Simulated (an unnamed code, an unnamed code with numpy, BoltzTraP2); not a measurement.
## RbBr: electron mobility, acoustic against temperature, fitted and tested on a withheld row

System: RbBr, 1 Rb and 1 Br in the cell, space group Pm-3m. Cell as run: a = 3.968, b = 3.968, c = 3.968 Å, angles 90.0, 90.0, 90.0°, 2 atoms. From the study “What limits the mobility in RbBr”.

Method: DFT LDA, scalar-relativistic, plane waves, PAW (unnamed code). Settings shared by all rows: cutoff 420 eV. The relaxation-time mobilities include in-scattering, computed again from the inputs after a first pass without it. The continuum model cannot tell whether a carrier traps itself on a few atoms, as holes do in many halides and oxides. Two models stand side by side: the polaron model dresses the carrier and counts polar modes alone, while the relaxation-time model keeps the bare mass and adds acoustic and impurity scattering, so their mobilities need not agree. Hellwarth's formula also reads low where kT is well under the phonon energy, by about 3kT/2ħω. These are closed-form models on parabolic, isotropic bands, good for trends.

Models at n = N_ionised = 1e16 cm^-3; no intervalley or optical deformation scattering.

The table, with one value held back:

```
temperature (K)  electron mobility, acoustic (cm²/Vs)
            100                                 31200
            150                                 17000
            200                                 11100
            300                                  6020
            400                                  3910
            500                                     ?
            700                                  1690
```

Fit the rows given and predict the electron mobility, acoustic at temperature = 500 K.

**Law.** Phonon-limited mobilities often follow a power of the temperature over a limited range, a straight line of ln μ against ln T. Only rows from 200 K up are used. In symbols, ln μ = c0 + c1 ln T, with electron mobility, acoustic in cm²/Vs.

**Fit.** Least squares on 4 rows: the means are 5.88617 for ln T and 8.43032 for ln μ; the sums about the means are Sxx = 0.832076 and Sxy = -1.24982. So c1 = Sxy/Sxx = -1.5021 and c0 = 8.43032 − c1 × 5.88617 = 17.272.

```
temperature (K)    ln T    ln μ  computed      fit  computed − fit
            200  5.2983  9.3147     11100  11085.8            14.2
            300  5.7038  8.7028      6020   6028.9            -8.9
            400  5.9915  8.2713      3910   3913.4            -3.4
            700  6.5511  7.4325      1690   1688.5             1.5
```

The exponent is c1 = -1.5, so μ goes as T^-1.5 over this range. This recovers the T^(−3/2) law that the deformation-potential formula has built in.

**Prediction.** At temperature = 500 K, ln T = 6.2146, the fit gives ln μ = 7.9370, so the law predicts 2799.1 cm²/Vs. The computed value is 2800 cm²/Vs, 0.9 above the prediction (under 0.1 % of it). The row lies between fitted rows, so this is an interpolation.

Wall times in the study that this comes from, which may hold more runs than are used here (LDA, RbBr, 2 atoms), all on 2 threads of Arm Neoverse V2, shared host:

| program | run | k-mesh | cutoff | dense mesh | runs | wall time |
| --- | --- | --- | --- | --- | --- | --- |
| unnamed code | SCF | 4×4×4 | 420 eV | – | 1 | 0.37 s |
| unnamed code | cell relaxation | 6×6×6 | 420 eV | – | 3 | 1.1 to 3.2 s each |
| unnamed code | SCF, dense-mesh levels and bands, from a saved state | 6×6×6 | 420 eV | 16×16×16 | 1 | 3 s |
| unnamed code | SCF and states at listed k-points, from a saved state | 6×6×6 | 420 eV | – | 1 | 3.6 s |
| BoltzTraP2 | BoltzTraP2 interpolation and integration | – | – | 16×16×16 | 1 | 4.5 s |
| unnamed code | SCF and states at listed k-points | 6×6×6 | 420 eV | – | 6 | 0.74 to 1.2 s each |
| unnamed code | DFPT phonons | 6×6×6 | 420 eV | – | 1 | 7.8 s |

[Launcher and loader lines and one remark on files are left out of these logs.]

[Logs are printed without paths, hosts, clocks, repeated set-up lines and the standing remarks that a program may print on its own settings, such as how far it seeks lower states.]

[Hosts, paths, dates, database ids (printed as entryN), source tags and the programs' standing remarks are cut or masked in the printed files.]
